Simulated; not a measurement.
# V_B in BP (F-43m), charge −1, part 2 of 2

How does the lattice of BP (F-43m) respond to V_B at charge −1, and which states lie at the filling edge? The model is a cell of 54 host atoms with 1 B taken out.

Plane-wave PAW DFT, r2SCAN; relaxation and single points of a defect supercell at fixed charge in a uniform background.

So far: Set-up; Relaxation, r2SCAN.

**3. Levels and charges at this geometry**

Level of this step: plane-wave PAW DFT, r2SCAN; single point of a charged defect supercell on the structure relaxed with r2SCAN; PAW set soft_1.

This run also reports how far each state near the gap is spread.

The input, qm1.point/input.yaml:

```yaml
crystal:
  checkpoint: "../qm1.relax.run"
  host: checkpoint
total_charge: -1
basis:
  ecutwfc: 500
  xc_grid: 2
hamiltonian:
  xc: r2scan
  pseudopotentials: { kind: paw, paw: { folder: soft_1 } }
kpoints:
  mp_grid: { grid: [2, 2, 2], shift: [0.5, 0.5, 0.5] }
scf:
  occupations: { method: fixed }
  max_iter: 80
output:
  forces: true
  eigenvalues: true
  charged_corrections:
    epsilon: 9.31
    static_epsilon: 9.42
    defect_position: [0.666667, 0.333333, 0.666667]
  eigenstates: { localisation: true }
  populations: true
  band_densities: [{ bands: [v1, v1] }, { bands: [c1, c1] }]
  write_density: true
  write_potential: true
  volumetric_format: npy
  elf: true
checkpoint:
  read: "../qm1.relax.run"
  write: "../qm1.point.run"
  compress: false
  write_wavefunctions: false
  write_every: 100000
```

Run with:

```sh
> dft run input.yaml --threads 4 --pin off --max-ram 7536MiB --backend cpu --events-out ev --progress --plain --runs-dir out
```

Numbers of over 12 decimals in the logs are rounded to 6 here.

The log of the run:

```text
[...]
crystal.checkpoint: the structure is that of <dir>, a `relax` run, at its step 7: its result, under r2scan at a charge of -1 e; 53 atoms read, 0 with a starting moment; crystal.structure_sha256 for this input is
[...]
Crystal: 53 atoms, lattice volume = 602.196 Å³
Basis set: ecut = 500 eV, 15353 PW (Γ), exchange–correlation on 144×144×144 points (8 copies of the dense FFT grid, shifted against one another)
Bands: 160, of which v1, the nominal top of the filled ones, is band 107 counted from 1 (106 counted from 0)
Symmetry: 1 space group operations
[...]
k-points: 4 of 8 (time reversal used)
[...]
SCF iter   1: F=—  HF=-24578.983495 eV  |F-HF|=—  |Δ(HF+E_count)|=         —  Δρ=7.55e-7  dr2=2.84e-9  dr2_τ=8.44e-11  ethr=4.20e-12  ⟨swp⟩=3.0  Hψ=1499  notcnv=0
[...]
SCF iter   2: F=-24578.983495 eV  HF=-24578.983495 eV  |F-HF|=7.39e-10  |Δ(HF+E_count)|=   1.11e-9  Δρ=4.88e-7  dr2=1.13e-9  dr2_τ=1.47e-11  ethr=1.32e-12  ⟨swp⟩=8.2  Hψ=2890  notcnv=0
SCF 1 converged in 2 iterations: F = -24578.983495 eV  dr2 = 1.13e-9
[...]
SCF converged after 2 iterations
Free energy (F): -24578.983495 eV
[...]
Internal energy: -24578.983495 eV  (E = F + TS)
E sigma→0 (E₀):  -24578.983495 eV
Fermi energy:    10.427071 eV
[...]
--- Forces (eV/Å), atoms counted from 1 ---
  atom   1  B      0.00003240    -0.00010784     0.00004766
  atom   2  P     -0.00072208     0.00110091     0.00083750
  [... 6 atoms left out ...]
  atom   9  B      0.00175996    -0.00089448    -0.00121246
  [... 12 atoms left out ...]
  atom  22  P     -0.00133352    -0.00085438    -0.00227574
  [... 1 atom left out ...]
  atom  24  P     -0.00477582     0.00103473    -0.00233513
  atom  25  B      0.00084661    -0.00079924    -0.00044816
  [... 2 atoms left out ...]
  atom  28  P     -0.00148765     0.00056571     0.00355048
  [... 8 atoms left out ...]
  atom  37  B      0.00317500     0.00144822    -0.00116437
  [... 2 atoms left out ...]
  atom  40  P      0.00047357    -0.00094895     0.00058803
  atom  41  B      0.00162019    -0.00067589     0.00134118
  [... 8 atoms left out ...]
  atom  50  B      0.00300192    -0.00093536     0.00084826
  [... 1 atom left out ...]
  atom  52  B      0.00067693    -0.00014616     0.00018840
  [... 1 atom left out ...]
  max |Σ_I F_I| component: 1.28e-3 eV/Å
--- Charged-cell corrections in eV (Makov–Payne, q = -1.000 e, ε = 9.310 of the electrons, 9.420 with the ions) ---
[...]
E_corr1          = +0.264504  (monopole, q²α_M/2εL)
  F Makov-Payne    = n/a  (the rows are of the electrons' constant alone; dft place-levels tells what screens the charge)
[...]
--- Band table (eV) ---
[...]
[... further k-points left out ...]
--- Löwdin populations: 53 sites ---
  site symbol       q [e]
     0      B      3.6799
     1      P      4.2908
  [... 6 atoms left out ...]
     8      B      3.6510
  [... 12 atoms left out ...]
    21      P      4.6533
  [... 1 atom left out ...]
    23      P      4.5327
    24      B      3.6528
  [... 2 atoms left out ...]
    27      P      4.5723
  [... 8 atoms left out ...]
    36      B      3.6693
  [... 2 atoms left out ...]
    39      P      4.5513
    40      B      3.6640
  [... 8 atoms left out ...]
    49      B      3.6662
  [... 1 atom left out ...]
    51      B      3.6717
  [... 1 atom left out ...]
  spilling = 0.008757 (of n_electrons = 214.000000)
--- Band densities, each state counted as filled ---
  window                                       electrons  max residual (eV)  cut levels
  bands: [v1, v1]                               2.000000             3.2e-9           0
  bands: [c1, c1]                               2.000000             1.6e-5           0
```

Wall time 26 s (4 threads of Arm Neoverse V1, shared host); peak memory 2.4 GiB; 1.7 min of CPU time.

From eigenstates.tsv, first k-point; energies on the run's zero. The participation number counts the atoms that a state is spread over, of 53; bands count from 0.

```tsv
spin	band	energy (eV)	occupation	participation	largest share on	share
both	101	8.369	2.00	42.3	P22	0.04
both	102	8.404	2.00	45.2	P47	0.03
both	103	9.058	2.00	42.0	P28	0.06
both	104	9.079	2.00	42.8	P24	0.04
both	105	9.878	2.00	7.5	P22	0.33
both	106	10.427	2.00	9.1	P28	0.28
both	107	10.582	0.00	9.6	P24	0.24
both	108	11.492	0.00	51.8	P8	0.03
both	109	11.536	0.00	51.2	P53	0.03
both	110	11.555	0.00	50.4	P14	0.03
both	111	11.830	0.00	48.5	B7	0.03
```

Valence electrons by atom (Löwdin), nearest atoms first, with the excess over far atoms of the same element, which can also hold differences between inequivalent host sites (the log counts sites from 0):

```tsv
atom	distance from the centre (Å)	electrons	excess
P24	1.87	4.533	0.262
P40	1.87	4.551	0.280
P22	1.88	4.653	0.382
P28	1.88	4.572	0.301
B9	3.10	3.651	-0.030
B25	3.10	3.653	-0.028
B52	3.11	3.672	-0.009
B41	3.13	3.664	-0.017
```

Smooth density of the highest filled band in the ac plane at fractional y = 0.333, through the centre, with atoms of B within 0.45 Å of it.

Ten steps, logarithmic in the rise over the least value, from '_' (0.00 Å⁻³) to '@' (0.15 Å⁻³), each cell a mean:
```
......____....::::::------::--==++**++--..______....::
............::::::..::::----::----==++==::............
________....::::..____..::==++++==--::::..............
__________..::::..______::==**####**==::..____......__
____________..::::______..--++**####**==::..____......
::..............::::__..::::--==++****++==--......::..
------::::------::--::..--++++==----==++++==--..::--::
==++==----==++++====++----**####++--..==++**++----++++
==++++++==++++**++==++++--**%%@@%%**----++####++==++**
++====++==++++**++--==++====##@@@@%%**==++##%%##====++
==------======++==----==++====##@@@@##++==**####++::==
--::::::::--::----::..--==++====**%%##**====++**++::::
::::..__............__..--==++++--==++==--::------::::
--::..__________________..::==++++==::::..........::--
--::..____________________..::--++++++::__________::--
::::::......____________....::----====--::..____..::::
::::::::::::......______..::==++++++++::..::....::::::
....::------::::..______..::==++****++--....::::::::::
....::--====--::..______..::--==++++++--..__..::::::..
____..::--==--::::..______::--========--..____......__
______..::::----::..______..--======--::..______....__
__________..::::::::........::--==++==--..________..__
..__________....::::::::::::----==++++--::________....
....________..::::::----::----==++====--::________....
```
Columns run along a (9.5 Å), rows up along c (9.5 Å). Atoms in or near the plane, at fractional coordinates: B at (0.00, 0.00), B at (0.99, 0.34), B at (0.00, 0.67), B at (0.34, 0.99), B at (0.33, 0.33), B at (0.33, 0.66), B at (0.67, 0.00), B at (0.66, 0.33).

Smooth density of the lowest empty band in the ac plane at fractional y = 0.333, through the centre, with atoms of B within 0.45 Å of it.

Ten steps, logarithmic in the rise over the least value, from '_' (0.00 Å⁻³) to '@' (0.11 Å⁻³), each cell a mean:
```
::--::::..____..::++####**++==--------------::..__....
..::::::::......::==****++==--------::::------..____..
__..........::::::::------==**####**==......::....____
____________..::::......::++%%@@@@%%**==..____..::::..
__________..::::::..____--++##@@@@@@##++::____..::::::
..____......::--::..__..::==**##%%%%**==..______::--::
::::::::::::--==--::....--==++++**++==..::==--....----
--======------====--==----++**++==::__--**####++::--==
--==++++++==========++++==++**##**--::++##@@@@##++--==
----==++++++========++++====**####**==++##@@@@@@**----
==--::--====----------====----++####++++**%%@@%%**::==
==--::..::--::::::::::::::::..--++**++====**##**==--++
++==::____..::::::....__....::--==++==------------++++
++==::______..::::..________..--====--::......::==****
++--..________::::..______..::--==++==::..____::==**##
======--::..__............::::--====----::..__..--==++
**##****++--..____..::::::::--========----::::..::..::
==**##****++::..____..::::::::--======------::::......
::==++++++++==--::____....::----==--::::::::::....____
__..::--==++++++==::______::==++++==--......______..__
______..::==****++--..______::++**++==::..______..::..
..______::==**##**==....::....--++++==::..______..::::
..______..--++####==::--==--::::--++==::..______..::--
......____..--++**==++**++++==--------::....____..::::
```
Columns run along a (9.5 Å), rows up along c (9.5 Å). Atoms in or near the plane, at fractional coordinates: B at (0.00, 0.00), B at (0.99, 0.34), B at (0.00, 0.67), B at (0.34, 0.99), B at (0.33, 0.33), B at (0.33, 0.66), B at (0.67, 0.00), B at (0.66, 0.33).

Electrostatic potential energy in the ac plane at fractional y = 0.333, through the centre, with atoms of B within 0.45 Å of it. With pseudopotentials it is smooth inside the atoms' cores, unlike the true potential.

Values in eV, 13 rows by 16 columns, each cell a mean:
```
-22  -5   0  -7  -1 -20 -18   4  -4  -2 -13 -21   2  -4  -5  -6
  7   8   3 -19 -13   5   7   8  -9 -22   0   8   8  -3 -21  -4
  9  12  11   5   0   7  12  12   9   1   4  11  12  10   3   2
-10   9  11   9 -11 -16   5  12  12  13  12  13  12  11   4 -20
-29  -4   3   1  -6 -29 -16   5  -1   7  13  13   9   0   2 -16
  2   5  -1 -21  -8   2   1   4 -20 -21   5  13  10  -8 -17   1
 10  12  10  -1  -5   7  12  11   3 -10   1  12  13   8  -1   3
  0  11  12   8  -6  -4   9  12  11   0  -8   7  12  11   4 -12
-29   1   7   6 -13 -31 -11   7   6  -3 -30 -21   6   6   3 -25
 -8   2  -2 -16  -3  -8  -6   3 -14  -8  -4 -10   3  -9 -14  -1
  9  11   7 -10 -10   7  10   9  -4 -14   3  10  10   2 -14  -3
  7  12  12   8   2   5  11  12  10   3   1   9  12  11   5   0
-23   4  10   8 -13 -26  -4  10  10  -4 -29 -13   8   9   5 -25
```
Columns run along a (9.5 Å; values clipped at the 3rd and 97th percentile), rows up along c (9.5 Å). Atoms in or near the plane, at fractional coordinates: B at (0.00, 0.00), B at (0.99, 0.34), B at (0.00, 0.67), B at (0.34, 0.99), B at (0.33, 0.33), B at (0.33, 0.66), B at (0.67, 0.00), B at (0.66, 0.33).

From the caveats of place-levels on the r2SCAN run of this state at a 2×2×2 shifted mesh, each cut to its opening words:

- charge −1: it parts from the run at its places by a charge that spreads by about 1.4 Å along one vector (1.3 Å or more is wide), by its potential at epsilon 9.31, taken [...]
- charge −1: its alignment with the host at atomic sites is doubtful: the mean over the far sites moves by +0.0632 eV from their farther parts to their nearer, more than [...]
- charge −1: filled levels lie above empty ones at the fixed electron count

**4. What came out**

```yaml
charge: −1
total_moment: none, the run has no spin polarisation
energy_over_the_lowest_state_of_this_charge_uncorrected: 0.14 eV
energy_gained_in_the_first_finished_relaxation_of_this_state_as_set_up: 1.62 eV, from the randomly displaced start
largest_displacement_from_the_ideal_sites: 0.10 Å
atoms_nearest_to_the_centre: P 1.87, P 1.87, P 1.88, P 1.88, B 3.10, B 3.10, B 3.11, B 3.13, B 3.14, B 3.15, B 3.15, B 3.16 Å
correction_by_place_levels_image_charge_and_alignment_r2scan: 0.45 eV
states_at_the_filling_edge: highest filled above lowest empty
```

What this shows: At charge −1 the cell relaxes by 1.62 eV from its start (a figure that depends in part on that start) in its first finished relaxation; after the last one (r2SCAN) atoms stand up to 0.10 Å from the ideal sites. place-levels (r2SCAN) holds charge −1 at 2 μB (lowest) and 0 μB (0.15 eV over the lowest), and puts (0/−1) at 0.69 eV and (−1/−2) at 1.39 eV (with band filling) (no change of the lowest state) above the valence top, with a gap of 1.34 eV. Another run of this charge, with another spin or start, lies 0.14 eV lower under r2SCAN at a 2×2×2 shifted mesh, a margin that sampling or further relaxation can turn. The energy fell by 1.622 eV from the randomly displaced start; against the sites as typed, P24 ends farthest off, by 0.10 Å, once the mean shift is taken out. Under r2SCAN at a 2×2×2 shifted mesh, the highest filled level lies above the lowest empty one, over k-points or spin channels, which fixed occupations don't describe. Limits: r2SCAN makes the gap too small and tends to spread out bound carriers.

[Logs are printed without paths, hosts, clocks, repeated set-up lines and the standing remarks that a program may print on its own settings, such as how far it seeks lower states.]

[Hosts, paths, dates, database ids (printed as entryN), source tags and the programs' standing remarks are cut or masked in the printed files.]

[A defect's name tells the site on which it was built; relaxed atoms can leave that site.]

[For some hosts the program warned that the k-mesh of the response run may be too coarse for force constants and the static dielectric constant; such warnings are not shown here.]
